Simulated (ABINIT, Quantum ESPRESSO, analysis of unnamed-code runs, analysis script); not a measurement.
**Where V_H puts its levels in AlH3 (R-3c) (Quantum ESPRESSO)**

The cell holds 63 atoms: 16 Al and 47 H. Its edges and angles: a = 9.315 Å, b = 9.315 Å, c = 9.315 Å, α = 55.6°, β = 55.6°, γ = 55.6°. It derives from AlH3 (space group R-3c). Nearest the centre at fractional (0.375, 0.549, 0.701): Al57 at 2.05 Å, Al25 at 2.06 Å, H30 at 2.32 Å, H13 at 2.33 Å, H27 at 2.38 Å, H55 at 2.38 Å, H28 at 2.39 Å, H42 at 2.40 Å. The cell carries charge +1.

| Quantity | Value |
| --- | --- |
| method | Quantum ESPRESSO plane-wave DFT, PBEsol, GBRV 1.5 PBEsol potentials; relaxation of all atoms of a defect supercell at fixed charge in a uniform background (and 4 further levels or steps) |
| program | Quantum ESPRESSO 7.5 and analysis script |
| settings of one run | k points one point (1/4, 1/4, 1/4), cutoff 544.228 eV, 51 bands, potential files Al: al_pbesol_v1.uspp.F.UPF, H: h_pbesol_v1.4.uspp.F.UPF, valence Al: 3.0, H: 1.0 e, potential kinds Al: us, H: us, pp set GBRV 1.5 PBEsol, ecut scale 0.9, cell from relaxed with Quantum ESPRESSO at this level in an earlier run |
| cost | 6 runs, 27 min in all on 2 MPI ranks of Arm Neoverse V2, shared host (the runs of this entry) |
| notes | The cell carries charge +1 in a uniform background. The program’s warnings: negative rho. Of the steps between neighbouring charges, (+1/0) (2.38 eV) lies outside the gap. Where such a step puts a carrier into a host band, it costs more at these k-points than at the band edge (no band-filling term is applied), and its value means little; where the carrier stays bound, the too small gap or a large relaxation puts the step outside. Keep in mind: periodic copies of the defect are only 8.7 Å apart; PBEsol makes the gap too small and tends to spread out bound carriers; force components of up to 0.13 eV/Å remain in a run at the final settings. |
| gap of the host | 2.31 eV |
| formation energy at charge plus 1, Fermi level at the valence top, the exchanged atoms from their elements | -1.03 eV |

With Quantum ESPRESSO, V_H has no stable level inside the gap between charges −1 and +1, with (+1/−1) at 2.31 (just past the conduction bottom) eV from the valence top, in a gap of 2.31 eV (charges −1 to +1 were run). The largest correction, 0.145 eV at charge +1, is 0.206 eV from the point charge and -0.061 eV from the shift.

[Hosts, paths, dates, database ids (printed as entryN), source tags and the programs' standing remarks are cut or masked in the printed files.]
